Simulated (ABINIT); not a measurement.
# SnSe2 (P-3m1): G0W0 in ABINIT against the screening cutoff in the self-energy, part 2 of 2

Aim: move the screening cutoff in the self-energy of a G0W0 run on SnSe2 (P-3m1) over a wide range.

ABINIT 10.8.3; PBE and many-body steps on it, plane waves. Known limits of the many-body steps: not at the basis limit; exchange with frozen shells missing; no spin-orbit coupling; coarse k mesh.

So far. Step 2 (Screening, 3×3×2 mesh, 377 bands, screening to 217.7 eV): Local fields lower ε∞ by 12 %. On a Γ-centred mesh this coarse the value itself is usually too large, while a short band sum pulls it down. Step 5 (2.8 Ha): The gap on the mesh goes from 1.06 eV to 1.82 eV, a correction of +0.76 eV.

## 6. 4 Ha

Level of this step: G0W0 on PBE, plane waves, norm-conserving pseudopotentials (ABINIT).

Input file run.abi:

```
acell 3*1.0 Angstrom
rprim 
  3.810999999987 0.000000000003 0.000000000000
  -1.905499999996 3.300422813810 0.000000000000
  0.000000000000 0.000000000000 6.136000000000
ntypat 2
znucl 50 34
natom 3
typat 1 2 2
xred 
  0.000000000000 0.000000000000 0.000000000000
  0.333333333333 0.666666666667 0.249000000000
  0.666666666667 0.333333333333 0.751000000000
pp_dirpath "pseudos"
pseudos "Sn.upf, Se.upf"
ecut 39
ngkpt 3 3 2
nshiftk 1
shiftk 0 0 0
kptopt 1
chksymbreak 0
istwfk *1
occopt 1
irdwfk 1
optdriver 4
nband 377
gwcalctyp 0
ecutsigx 39
symsigma 1
nkptgw 1
kptgw 
  0.0000000000 0.0000000000 0.0000000000
bdgw 
  21 25
ecuteps 4
irdscr 1
ppmodel 1
indata_prefix "in"
outdata_prefix "out"
tmpdata_prefix "tmp"
```

Launch:

```sh
OMP_NUM_THREADS=1 mpirun -n 8 abinit run.abi > log
```

Output:

```text
.Version 10.8.3 of ABINIT. v10.8.2 released Aug 2026.

 Symmetries : space group P-3 m 1 (#164); Bravais hP (primitive hexag.)
[... echo of the input left out ...]
== DATASET  1 ==================================================================
-   mpi_nproc: 8, omp_nthreads: 1 (-1 if OMP is not activated)

--- !DatasetInfo
iteration_state: {dtset: 1, }
dimensions: {natom: 3, nkpt: 6, mband: 377, nsppol: 1, nspinor: 1, nspden: 1, mpw: 6092, }
cutoff_energies: {ecut:  39.0, pawecutdg:  -1.0, }
[...]
23   3.798 -14.046 -17.403   1.939   0.789  -0.268 -15.164  -1.118   2.681
       24   4.861 -13.167 -10.116  -3.457   0.804  -0.244 -13.494  -0.327   4.534
       25   6.747 -11.004  -7.092  -4.175   0.809  -0.236 -11.217  -0.213   6.534

== END DATASET(S) ==============================================================
================================================================================

 -outvars: echo values of variables after computation  --------
           etotal      0.0000000000E+00
            nband         377
             nkpt           6
          spgroup         164
 [... the other variables as echoed above ...]

 Calculation completed.
```

Elapsed: 10 s, on 8 MPI ranks of Arm Neoverse N1, shared host; peak memory 1.7 GiB; 81 s of CPU time.

This step gave:

| Quantity | Value |
| --- | --- |
| G0W0 gap on the points computed | 1.853 eV |
| starting gap on the mesh | 1.063 eV |
| k of the valence top | 0, 0, 0 |
| k of the conduction bottom | 0, 0, 0 |
| least direct G0W0 gap on the computed points | 1.853 eV |

Against the run before, the gap moves by +0.032 eV.

## 7. 6 Ha

Edit run.abi of step 6 so:

```diff
@@ -34,3 +34,3 @@
   21 25
-ecuteps 4
+ecuteps 6
 irdscr 1
```

Output:

```text
.Version 10.8.3 of ABINIT. v10.8.2 released Aug 2026.

 Symmetries : space group P-3 m 1 (#164); Bravais hP (primitive hexag.)
[... echo of the input left out ...]
== DATASET  1 ==================================================================
-   mpi_nproc: 8, omp_nthreads: 1 (-1 if OMP is not activated)

--- !DatasetInfo
iteration_state: {dtset: 1, }
dimensions: {natom: 3, nkpt: 6, mband: 377, nsppol: 1, nspinor: 1, nspden: 1, mpw: 6092, }
cutoff_energies: {ecut:  39.0, pawecutdg:  -1.0, }
[...]
23   3.798 -14.046 -17.403   1.833   0.787  -0.271 -15.245  -1.199   2.599
       24   4.861 -13.167 -10.116  -3.527   0.803  -0.246 -13.550  -0.383   4.478
       25   6.747 -11.004  -7.092  -4.204   0.809  -0.236 -11.240  -0.236   6.511

== END DATASET(S) ==============================================================
================================================================================

 -outvars: echo values of variables after computation  --------
           etotal      0.0000000000E+00
            nband         377
             nkpt           6
          spgroup         164
 [... the other variables as echoed above ...]

 Calculation completed.
```

It took 22 s on 8 MPI ranks; peak memory 2.2 GiB; 2.9 min of CPU time.

This step gave:

```
G0W0 gap on the points computed              : 1.879 eV
starting gap on the mesh                     : 1.063 eV
k of the valence top                         : 0, 0, 0
k of the conduction bottom                   : 0, 0, 0
least direct G0W0 gap on the computed points : 1.879 eV
```

Against the run before, the gap moves by +0.026 eV.

## 8. 8 Ha

Edit run.abi of step 7 so:

```diff
@@ -34,3 +34,3 @@
   21 25
-ecuteps 6
+ecuteps 8
 irdscr 1
```

Output:

```text
.Version 10.8.3 of ABINIT. v10.8.2 released Aug 2026.

 Symmetries : space group P-3 m 1 (#164); Bravais hP (primitive hexag.)
[... echo of the input left out ...]
== DATASET  1 ==================================================================
-   mpi_nproc: 8, omp_nthreads: 1 (-1 if OMP is not activated)

--- !DatasetInfo
iteration_state: {dtset: 1, }
dimensions: {natom: 3, nkpt: 6, mband: 377, nsppol: 1, nspinor: 1, nspden: 1, mpw: 6092, }
cutoff_energies: {ecut:  39.0, pawecutdg:  -1.0, }
[...]
23   3.798 -14.046 -17.403   1.808   0.787  -0.271 -15.264  -1.218   2.580
       24   4.861 -13.167 -10.116  -3.549   0.803  -0.246 -13.567  -0.400   4.461
       25   6.747 -11.004  -7.092  -4.210   0.809  -0.237 -11.245  -0.241   6.506

== END DATASET(S) ==============================================================
================================================================================

 -outvars: echo values of variables after computation  --------
           etotal      0.0000000000E+00
            nband         377
             nkpt           6
          spgroup         164
 [... the other variables as echoed above ...]

 Calculation completed.
```

It took 43 s on 8 MPI ranks; peak memory 2.9 GiB; 5.7 min of CPU time.

Numbers from this step:

- G0W0 gap on the points computed: 1.881 eV
- starting gap on the mesh: 1.063 eV
- k of the valence top: 0, 0, 0
- k of the conduction bottom: 0, 0, 0
- least direct G0W0 gap on the computed points: 1.881 eV

Against the run before, the gap moves by +0.002 eV.

## 9. Side by side

Times are wall times on 8 MPI ranks of Arm Neoverse N1, shared host, good to a factor of about two. A run's time includes the screening step that it read.

```
   run   mesh  bands  screening cutoff (eV)  DFT gap (eV)  gap on the mesh (eV)  direct (eV)  ε∞ used     time
0.8 Ha  3×3×2    377                   21.8         1.063                 1.841        1.841    20.24  3.2 min
1.6 Ha  3×3×2    377                   43.5         1.063                 1.732        1.732    20.24  3.2 min
2.8 Ha  3×3×2    377                   76.2         1.063                 1.821        1.821    20.24  3.2 min
  4 Ha  3×3×2    377                  108.8         1.063                 1.853        1.853    20.24  3.3 min
  6 Ha  3×3×2    377                  163.3         1.063                 1.879        1.879    20.24  3.5 min
  8 Ha  3×3×2    377                  217.7         1.063                 1.881        1.881    20.24  3.8 min
```

## 10. Outcome

| Item | Value |
| --- | --- |
| 0.8 Ha | 1.841 eV |
| 1.6 Ha | 1.732 eV |
| 2.8 Ha | 1.821 eV |
| 4 Ha | 1.853 eV |
| 6 Ha | 1.879 eV |
| 8 Ha | 1.881 eV |
| known limits | not at the basis limit; exchange with frozen shells missing; no spin-orbit coupling; coarse k mesh |

The setting moved: screening cutoff in the self-energy. From 0.8 Ha to 8 Ha the gap moves by +0.04 eV, not steadily: it passes through 1.73 eV. It holds to 0.03 eV from 4 Ha on. Bands and screening cutoff are coupled, so a series along one setting does not show full convergence. Bands and cutoff are finite, so the gap is not at the basis limit. The miss can reach some tenths of an eV and take either sign; the mesh is an error of its own. In the G0W0 runs levels were corrected at 1 k point alone, so a gap called «on the mesh» is the least over those, and an edge elsewhere would be missed. The 3×3×2 mesh is coarse for this cell, which bears on the long-range parts of exchange and screening. The norm-conserving file of at least one element keeps a d shell over frozen s and p shells of the same row. Exchange with those shells is missing from the self-energy, an error of 0.3 to 0.9 eV in cases checked, whose sign depends on which edge lies on those atoms. The many-body steps are scalar-relativistic: spin-orbit coupling is not in them.

[Paths, hosts, dates, memory and timing lines, banners, echoed tables and standing remarks are left out of the program output.]

[Logs are printed without paths, hosts, clocks, repeated set-up lines and the standing remarks that a program may print on its own settings, such as how far it seeks lower states.]

[Runs of the session that timed out or met a known fault of the program may be left out.]

[Hosts, paths, dates, database ids (printed as entryN), source tags and the programs' standing remarks are cut or masked in the printed files.]

[G0W0 gaps are taken among the corrected bands and points alone; a level outside them can change the order at an edge.]

[Where the unnamed code stands beside ABINIT at settings called matched, ABINIT's density can come from a denser mesh and the files from another edition; pairs whose starting gaps differed by over 0.03 eV were left out, so agreement reads better than it is.]
